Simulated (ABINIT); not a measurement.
# Li3OBr (Pm-3m): G0W0 in ABINIT against the k mesh

How does the gap of Li3OBr (Pm-3m) converge in the k mesh?

Calculated with ABINIT 10.8.3; LDA and many-body steps on it, plane waves.

## (1) The structure

The structure is cubic, space group Pm-3m (No. 221). The conventional cell has a = 3.949 Å, b = 3.949 Å, c = 3.949 Å, α = 90.00°, β = 90.00°, γ = 90.00°. Nearest to Li lie 2 O at 1.97 Å and 8 Li at 2.79 Å and 4 Br at 2.79 Å. Nearest to Br lie 12 Li at 2.79 Å. Nearest to O lie 6 Li at 1.97 Å. Farther neighbours and most contacts between anions are not listed.

The cell and positions are those that the Materials Project relaxed with its own functionals (PBE, PBE+U or r2SCAN), kept fixed.

## (2) Empty states on the mesh, 2×2×2 mesh, 119 bands

This step: ABINIT 10.8.3; DFT, LDA, plane waves, norm-conserving pseudopotentials.

The sums over transitions need many empty states on a uniform mesh; this step solves for them.

File run.abi:

```
acell 3*1.0 Angstrom
rprim 
  3.948643000000 0.000000000000 0.000000000000
  0.000000000000 3.948643000000 0.000000000000
  0.000000000000 0.000000000000 3.948643000000
ntypat 3
znucl 3 35 8
natom 5
typat 1 1 1 2 3
xred 
  0.500000000000 0.000000000000 0.000000000000
  0.000000000000 0.000000000000 0.500000000000
  0.000000000000 0.500000000000 0.000000000000
  0.500000000000 0.500000000000 0.500000000000
  0.000000000000 0.000000000000 0.000000000000
pp_dirpath "pseudos"
pseudos "Li.upf, Br.upf, O.upf"
ecut 36
ngkpt 2 2 2
nshiftk 1
shiftk 0 0 0
kptopt 1
chksymbreak 0
irdden 1
istwfk *1
nband 119
prtvol 0
optdriver 6
gwr_task "HDIAGO"
paral_kgb 0
occopt 1
indata_prefix "in"
outdata_prefix "out"
tmpdata_prefix "tmp"
```

The run is started by

```console
$ OMP_NUM_THREADS=1 mpirun -n 4 abinit run.abi > log
```

Numbers of over 12 decimals in the logs are rounded to 6 here.

The program printed:

```text
.Version 10.8.3 of ABINIT. v10.8.2 released Aug 2026.

 Symmetries : space group Pm -3 m (#221); Bravais cP (primitive cubic)
[... echo of the input left out ...]
== DATASET  1 ==================================================================
-   mpi_nproc: 4, omp_nthreads: 1 (-1 if OMP is not activated)

--- !DatasetInfo
iteration_state: {dtset: 1, }
dimensions: {natom: 5, nkpt: 4, mband: 119, nsppol: 1, nspinor: 1, nspden: 1, mpw: 4337, }
cutoff_energies: {ecut:  36.0, pawecutdg:  -1.0, }
[...]
Direct band gap semiconductor
 Fundamental gap:     4.253 (eV)
   VBM:     1.879 (eV) at k: [ 5.0000E-01,  5.0000E-01,  0.0000E+00]
   CBM:     6.132 (eV) at k: [ 5.0000E-01,  5.0000E-01,  0.0000E+00]
 Direct gap:         4.253 (eV) at k: [ 5.0000E-01,  5.0000E-01,  0.0000E+00]

== END DATASET(S) ==============================================================
================================================================================

 -outvars: echo values of variables after computation  --------
           etotal      0.0000000000E+00
            nband         119
             nkpt           4
          spgroup         221
 [... the other variables as echoed above ...]

 Calculation completed.
```

It took 1.8 min on 4 MPI ranks of Arm Neoverse N1, shared host; peak memory 4.2 GiB.

This step gave:

```yaml
gap: 4.253 eV
k_of_the_valence_top: 0.5, 0.5, 0
k_of_the_conduction_bottom: 0.5, 0.5, 0
least_direct_gap: 4.253 eV
k_points_computed: 4
lowest_point_of_the_top_converged_band_above_the_valence_top: 72.5168 eV
```

On this mesh the gap is 4.253 eV.

The density comes from a self-consistent run that is not shown.

## (3) Empty states on the mesh, 1×1×1 mesh, 40 bands

Changes to run.abi since step 2:

```diff
@@ -18,3 +18,3 @@
 ecut 36
-ngkpt 2 2 2
+ngkpt 1 1 1
 nshiftk 1
@@ -23,10 +23,10 @@
 chksymbreak 0
+iscf -2
 irdden 1
 istwfk *1
-nband 119
+nband 40
+nbdbuf 4
+tolwfr 1e-09
+nstep 60
 prtvol 0
-optdriver 6
-gwr_task "HDIAGO"
-paral_kgb 0
-occopt 1
 indata_prefix "in"
```

The program printed:

```text
.Version 10.8.3 of ABINIT. v10.8.2 released Aug 2026.

 Symmetries : space group Pm -3 m (#221); Bravais cP (primitive cubic)
[... echo of the input left out ...]
== DATASET  1 ==================================================================
-   mpi_nproc: 4, omp_nthreads: 1 (-1 if OMP is not activated)
-    --> not optimal distribution: autoparal keyword recommended in input file <--

--- !DatasetInfo
iteration_state: {dtset: 1, }
dimensions: {natom: 5, nkpt: 1, mband: 40, nsppol: 1, nspinor: 1, nspden: 1, mpw: 4337, }
cutoff_energies: {ecut:  36.0, pawecutdg:  -1.0, }
[...]
kpt#   1, nband= 40, wtk=  1.00000, kpt=  0.0000  0.0000  0.0000 (reduced coord)
[...]
0.80543    0.82348    0.82348    0.82348    0.82771    0.82771    0.82771    0.87126
   0.91580    1.09176    1.09176    1.18301    1.18301    1.18301    1.35099    1.35278

== END DATASET(S) ==============================================================
================================================================================

 -outvars: echo values of variables after computation  --------
            nband          40
             nkpt           1
          spgroup         221
 [... the other variables as echoed above ...]

 Calculation completed.
```

Wall time 9.1 s (4 MPI ranks); peak memory 0.25 GiB.

Numbers from this step:

```yaml
gap: 4.876 eV
k_of_the_valence_top: 0, 0, 0
k_of_the_conduction_bottom: 0, 0, 0
least_direct_gap: 4.876 eV
k_points_computed: 1
lowest_point_of_the_top_converged_band_above_the_valence_top: 30.73 eV
```

On this mesh the gap is 4.876 eV.

## (4) Empty states on the mesh, 4×4×4 mesh, 40 bands

Changes to run.abi since step 3:

```diff
@@ -18,3 +18,3 @@
 ecut 36
-ngkpt 1 1 1
+ngkpt 4 4 4
 nshiftk 1
```

The program printed:

```text
.Version 10.8.3 of ABINIT. v10.8.2 released Aug 2026.

 Symmetries : space group Pm -3 m (#221); Bravais cP (primitive cubic)
[... echo of the input left out ...]
== DATASET  1 ==================================================================
-   mpi_nproc: 4, omp_nthreads: 1 (-1 if OMP is not activated)

--- !DatasetInfo
iteration_state: {dtset: 1, }
dimensions: {natom: 5, nkpt: 10, mband: 40, nsppol: 1, nspinor: 1, nspden: 1, mpw: 4337, }
cutoff_energies: {ecut:  36.0, pawecutdg:  -1.0, }
[...]
0.80543    0.82348    0.82348    0.82348    0.82771    0.82771    0.82771    0.87126
   0.91580    1.09176    1.09176    1.18301    1.18301    1.18301    1.35099    1.35278
 prteigrs : prtvol=0 or 1, do not print more k-points.

== END DATASET(S) ==============================================================
================================================================================

 -outvars: echo values of variables after computation  --------
            nband          40
             nkpt          10
          spgroup         221
 [... the other variables as echoed above ...]

 Calculation completed.
```

Elapsed: 22 s, on 4 MPI ranks; peak memory 0.29 GiB; 88 s of CPU time.

This step gave:

| Property | Result |
| --- | --- |
| gap | 4.253 eV |
| k of the valence top | 0.5, 0.5, 0 |
| k of the conduction bottom | 0.5, 0.5, 0 |
| least direct gap | 4.253 eV |
| k points computed | 10 |
| lowest point of the top converged band, above the valence top | 26.25 eV |

On this mesh the gap is 4.253 eV.

## (5) Screening, 1×1×1 mesh, 36 bands, screening to 106.1 eV

The RPA dielectric matrix is built and inverted for each q.

This step: RPA screening on LDA, plane waves, norm-conserving pseudopotentials.

Changes to run.abi since step 4:

```diff
@@ -18,3 +18,3 @@
 ecut 36
-ngkpt 4 4 4
+ngkpt 1 1 1
 nshiftk 1
@@ -23,10 +23,11 @@
 chksymbreak 0
-iscf -2
-irdden 1
 istwfk *1
-nband 40
-nbdbuf 4
-tolwfr 1e-09
-nstep 60
-prtvol 0
+occopt 1
+irdwfk 1
+optdriver 3
+nband 36
+ecuteps 3.9
+inclvkb 2
+awtr 1
+symchi 1
 indata_prefix "in"
```

The program printed:

```text
.Version 10.8.3 of ABINIT. v10.8.2 released Aug 2026.

 Symmetries : space group Pm -3 m (#221); Bravais cP (primitive cubic)
[... echo of the input left out ...]
== DATASET  1 ==================================================================
-   mpi_nproc: 4, omp_nthreads: 1 (-1 if OMP is not activated)

--- !DatasetInfo
iteration_state: {dtset: 1, }
dimensions: {natom: 5, nkpt: 1, mband: 36, nsppol: 1, nspinor: 1, nspden: 1, mpw: 4337, }
cutoff_energies: {ecut:  36.0, pawecutdg:  -1.0, }
electrons: {nelect:   2.20000000E+01, charge:   0.00000000E+00, occopt:   1.00000000E+00, tsmear:   1.00000000E-02, }

 SCREENING: Calculation of the susceptibility and dielectric matrices

 Based on a program developped by R.W. Godby, V. Olevano, G. Onida, and L. Reining.
 Incorporated in ABINIT by V. Olevano, G.-M. Rignanese, and M. Torrent.
.Using double precision arithmetic ; gwpc =  8

[... cell and pseudopotentials left out ...]
--------------------------------------------------------------------------------

 ==== K-mesh for the wavefunctions ====
 Number of points in the irreducible wedge :     1
[... list of points left out ...]
 Together with 48 symmetry operations and time-reversal symmetry
 yields     1 points in the full Brillouin Zone.

 ==== Q-mesh for the screening function ====
 Number of points in the irreducible wedge :     1
[... list of points left out ...]
 Together with 48 symmetry operations and time-reversal symmetry
 yields     1 points in the full Brillouin Zone.

 setmesh: FFT mesh size selected  =    27x   27x   27
          total number of points  =        19683

 vcoul_init : cutoff-mode = AUXILIARY_FUNCTION
 q-points for optical limit:   1
     1)      0.000010    0.000020    0.000030

- screening: taking advantage of time-reversal symmetry
- Maximum band index for partially occupied states nbvw = 11
- Remaining bands to be divided among processors   nbcw = 25
- Number of bands treated by each node ~6

 Number of electrons calculated from density =   22.0000; Expected =   22.0000
 average of density, n =  0.052952
 r_s =    1.6520
 omega_plasma =   22.1971 [eV]

 calculating chi0 at frequencies [eV] :
  1    0.000000E+00    0.000000E+00
  2    0.000000E+00    2.219713E+01

--------------------------------------------------------------------------------
  q-point number  1        q = ( 0.000000, 0.000000, 0.000000) [r.l.u.]
--------------------------------------------------------------------------------
[... chi0 elements left out ...]
 For q-point:  0.000010 0.000020 0.000030
  dielectric constant =   6.1009
  dielectric constant without local fields =   6.9706

  Average fulfillment of the sum rule on Im[epsilon] for q-point    1 :     33.91  [%]
[... wings left out ...]
== END DATASET(S) ==============================================================
================================================================================

 -outvars: echo values of variables after computation  --------
           etotal      0.0000000000E+00
            nband          36
             nkpt           1
          spgroup         221
 [... the other variables as echoed above ...]

 Calculation completed.
```

Run time: 3.9 s. Hardware: 4 MPI ranks; peak memory 0.22 GiB.

This step gave:

| Property | Result |
| --- | --- |
| ε∞ with local fields, on this mesh, along the program's q direction | 6.101 |
| the same without local fields | 6.971 |
| plasma frequency | 22.20 eV |
| plane waves in the screening matrix | 171 |

Local fields lower ε∞ by 12 %. On a Γ-centred mesh this coarse the value itself is usually too large, while a short band sum pulls it down.

## (6) 1×1×1

This step: G0W0 on LDA, plane waves, norm-conserving pseudopotentials.

Changes to run.abi since step 5:

```diff
@@ -26,8 +26,15 @@
 irdwfk 1
-optdriver 3
+optdriver 4
 nband 36
+gwcalctyp 0
+ecutsigx 36
+symsigma 1
+nkptgw 1
+kptgw 
+  0.0000000000 0.0000000000 0.0000000000
+bdgw 
+  9 14
 ecuteps 3.9
-inclvkb 2
-awtr 1
-symchi 1
+irdscr 1
+ppmodel 1
 indata_prefix "in"
```

The program printed:

```text
.Version 10.8.3 of ABINIT. v10.8.2 released Aug 2026.

 Symmetries : space group Pm -3 m (#221); Bravais cP (primitive cubic)
[... echo of the input left out ...]
== DATASET  1 ==================================================================
-   mpi_nproc: 4, omp_nthreads: 1 (-1 if OMP is not activated)

--- !DatasetInfo
iteration_state: {dtset: 1, }
dimensions: {natom: 5, nkpt: 1, mband: 36, nsppol: 1, nspinor: 1, nspden: 1, mpw: 4337, }
cutoff_energies: {ecut:  36.0, pawecutdg:  -1.0, }
electrons: {nelect:   2.20000000E+01, charge:   0.00000000E+00, occopt:   1.00000000E+00, tsmear:   1.00000000E-02, }

 SIGMA: Calculation of the GW corrections

 Based on a program developped by R.W. Godby, V. Olevano, G. Onida, and L. Reining.
 Incorporated in ABINIT by V. Olevano, G.-M. Rignanese, and M. Torrent.
.Using double precision arithmetic ; gwpc =  8

[... cell and pseudopotentials left out ...]
--------------------------------------------------------------------------------

 ==== K-mesh for the wavefunctions ====
 Number of points in the irreducible wedge :     1
[... list of points left out ...]
 Together with 48 symmetry operations and time-reversal symmetry
 yields     1 points in the full Brillouin Zone.

 ==== Q-mesh for screening function ====
 Number of points in the irreducible wedge :     1
[... list of points left out ...]
 Together with 48 symmetry operations and time-reversal symmetry
 yields     1 points in the full Brillouin Zone.

 vcoul_init : cutoff-mode = AUXILIARY_FUNCTION
 q-points for optical limit:   1
     1)      0.000010    0.000020    0.000030
 setmesh: FFT mesh size selected  =    45x   45x   45
          total number of points  =        91125

 Number of electrons calculated from density =   22.0000; Expected =   22.0000
 average of density, n =  0.052952
 r_s =    1.6520
 omega_plasma =   22.1971 [eV]

 === KS Band Gaps ===
  >>>> For spin  1
   Minimum direct gap =   4.8762 [eV], located at k-point      :   0.0000  0.0000  0.0000
   Fundamental gap    =   4.8762 [eV], Top of valence bands at :   0.0000  0.0000  0.0000
                                       Bottom of conduction at :   0.0000  0.0000  0.0000
 SIGMA fundamental parameters:
 PLASMON POLE MODEL  1
 number of plane-waves for SigmaX                 4337
 number of plane-waves for SigmaC and W            171
 number of plane-waves for wavefunctions          4337
 number of bands                                    36
 number of independent spin polarizations            1
 number of spinorial components                      1
 number of k-points in IBZ                           1
 number of q-points in IBZ                           1
 number of symmetry operations                      48
 number of k-points in BZ                            1
 number of q-points in BZ                            1
 number of frequencies for dSigma/dE                 9
 frequency step for dSigma/dE [eV]                0.25
 number of omega for Sigma on real axis              0
 max omega for Sigma on real axis  [eV]           0.00
 zcut for avoiding poles [eV]                     0.10

 EPSILON^-1 parameters (SCR file):
 dimension of the eps^-1 matrix on file            171
 dimension of the eps^-1 matrix used               171
 number of plane-waves for wavefunctions          4337
 number of bands                                    36
 number of q-points in IBZ                           1
 number of frequencies                               2
 number of real frequencies                          1
 number of imag frequencies                          1

 matrix elements of self-energy operator (all in [eV])

 Perturbative Calculation

--- !SelfEnergy_ee
iteration_state: {dtset: 1, }
kpoint     : [   0.000,    0.000,    0.000, ]
spin       : 1
KS_gap     :    4.876
QP_gap     :    6.181
Delta_QP_KS:    1.305
data: !SigmaeeData |
     Band     E0 <VxcDFT>   SigX SigC(E0)      Z dSigC/dE  Sig(E)    E-E0       E
        9   1.464 -16.935 -24.429   6.191   0.741  -0.350 -17.900  -0.965   0.499
       10   1.464 -16.935 -24.429   6.191   0.741  -0.350 -17.900  -0.965   0.499
       11   1.464 -16.935 -24.429   6.191   0.741  -0.350 -17.900  -0.965   0.499
       12   6.340  -9.940  -4.181  -5.322   0.776  -0.288  -9.601   0.339   6.680
       13   8.012  -8.190  -2.560  -5.388   0.780  -0.283  -8.001   0.189   8.201
       14   8.012  -8.190  -2.560  -5.388   0.780  -0.283  -8.001   0.189   8.201

 New Fermi energy :        1.319040E-01 Ha ,    3.589291E+00 eV

 === QP Band Gaps ===
  >>>> For spin  1
   Minimum direct gap =   6.1810 [eV], located at k-point      :   0.0000  0.0000  0.0000
   Fundamental gap    =   6.1810 [eV], Top of valence bands at :   0.0000  0.0000  0.0000
                                       Bottom of conduction at :   0.0000  0.0000  0.0000

== END DATASET(S) ==============================================================
================================================================================

 -outvars: echo values of variables after computation  --------
           etotal      0.0000000000E+00
            nband          36
             nkpt           1
          spgroup         221
 [... the other variables as echoed above ...]

 Calculation completed.
```

Elapsed: 4.1 s, on 4 MPI ranks; peak memory 0.21 GiB.

This step gave:

```
G0W0 gap on the points computed              : 6.181 eV
starting gap on the mesh                     : 4.876 eV
k of the valence top                         : 0, 0, 0
k of the conduction bottom                   : 0, 0, 0
Z at the valence top                         : 0.741
Z at the conduction bottom                   : 0.776
least direct G0W0 gap on the computed points : 6.181 eV
```

## (7) Screening, 2×2×2 mesh, 36 bands, screening to 106.1 eV

This step: RPA screening on LDA, plane waves, norm-conserving pseudopotentials.

Changes to run.abi since step 6:

```diff
@@ -18,3 +18,3 @@
 ecut 36
-ngkpt 1 1 1
+ngkpt 2 2 2
 nshiftk 1
@@ -26,15 +26,8 @@
 irdwfk 1
-optdriver 4
+optdriver 3
 nband 36
-gwcalctyp 0
-ecutsigx 36
-symsigma 1
-nkptgw 1
-kptgw 
-  0.0000000000 0.0000000000 0.0000000000
-bdgw 
-  9 14
 ecuteps 3.9
-irdscr 1
-ppmodel 1
+inclvkb 2
+awtr 1
+symchi 1
 indata_prefix "in"
```

The program printed:

```text
.Version 10.8.3 of ABINIT. v10.8.2 released Aug 2026.

 Symmetries : space group Pm -3 m (#221); Bravais cP (primitive cubic)
[... echo of the input left out ...]
== DATASET  1 ==================================================================
-   mpi_nproc: 4, omp_nthreads: 1 (-1 if OMP is not activated)

--- !DatasetInfo
iteration_state: {dtset: 1, }
dimensions: {natom: 5, nkpt: 4, mband: 36, nsppol: 1, nspinor: 1, nspden: 1, mpw: 4337, }
cutoff_energies: {ecut:  36.0, pawecutdg:  -1.0, }
electrons: {nelect:   2.20000000E+01, charge:   0.00000000E+00, occopt:   1.00000000E+00, tsmear:   1.00000000E-02, }

 SCREENING: Calculation of the susceptibility and dielectric matrices

 Based on a program developped by R.W. Godby, V. Olevano, G. Onida, and L. Reining.
 Incorporated in ABINIT by V. Olevano, G.-M. Rignanese, and M. Torrent.
.Using double precision arithmetic ; gwpc =  8

[... cell and pseudopotentials left out ...]
--------------------------------------------------------------------------------

 ==== K-mesh for the wavefunctions ====
 Number of points in the irreducible wedge :     4
[... list of points left out ...]
 Together with 48 symmetry operations and time-reversal symmetry
 yields     8 points in the full Brillouin Zone.

 ==== Q-mesh for the screening function ====
 Number of points in the irreducible wedge :     4
[... list of points left out ...]
 Together with 48 symmetry operations and time-reversal symmetry
 yields     8 points in the full Brillouin Zone.

 setmesh: FFT mesh size selected  =    27x   27x   27
          total number of points  =        19683

 vcoul_init : cutoff-mode = AUXILIARY_FUNCTION
 q-points for optical limit:   1
     1)      0.000010    0.000020    0.000030

- screening: taking advantage of time-reversal symmetry
- Maximum band index for partially occupied states nbvw = 11
- Remaining bands to be divided among processors   nbcw = 25
- Number of bands treated by each node ~6

 Number of electrons calculated from density =   22.0000; Expected =   22.0000
 average of density, n =  0.052952
 r_s =    1.6520
 omega_plasma =   22.1971 [eV]

 calculating chi0 at frequencies [eV] :
  1    0.000000E+00    0.000000E+00
  2    0.000000E+00    2.219713E+01

--------------------------------------------------------------------------------
  q-point number  1        q = ( 0.000000, 0.000000, 0.000000) [r.l.u.]
--------------------------------------------------------------------------------
[... chi0 elements left out ...]
 For q-point:  0.000010 0.000020 0.000030
  dielectric constant =   4.4699
  dielectric constant without local fields =   5.0096

  Average fulfillment of the sum rule on Im[epsilon] for q-point    1 :     35.42  [%]
[... wings left out ...]
  q-point number  2        q = ( 0.500000, 0.000000, 0.000000) [r.l.u.]
--------------------------------------------------------------------------------
[... chi0 elements left out ...]
  Average fulfillment of the sum rule on Im[epsilon] for q-point    2 :     48.63  [%]

 [... 2 further q-points ...]
```

Run time: 6 s. Hardware: 4 MPI ranks; peak memory 0.24 GiB; 24 s of CPU time.

This step gave:

```
ε∞ with local fields, on this mesh, along the program's q direction : 4.470
the same without local fields                                       : 5.010
plasma frequency                                                    : 22.20 eV
plane waves in the screening matrix                                 : 171
```

(Continued in part 2 of 2.)

[Paths, hosts, dates, memory and timing lines, banners, echoed tables and standing remarks are left out of the program output.]

[Logs are printed without paths, hosts, clocks, repeated set-up lines and the standing remarks that a program may print on its own settings, such as how far it seeks lower states.]

[Runs of the session that timed out or met a known fault of the program may be left out.]

[Hosts, paths, dates, database ids (printed as entryN), source tags and the programs' standing remarks are cut or masked in the printed files.]

[G0W0 gaps are taken among the corrected bands and points alone; a level outside them can change the order at an edge.]

[Where the unnamed code stands beside ABINIT at settings called matched, ABINIT's density can come from a denser mesh and the files from another edition; pairs whose starting gaps differed by over 0.03 eV were left out, so agreement reads better than it is.]
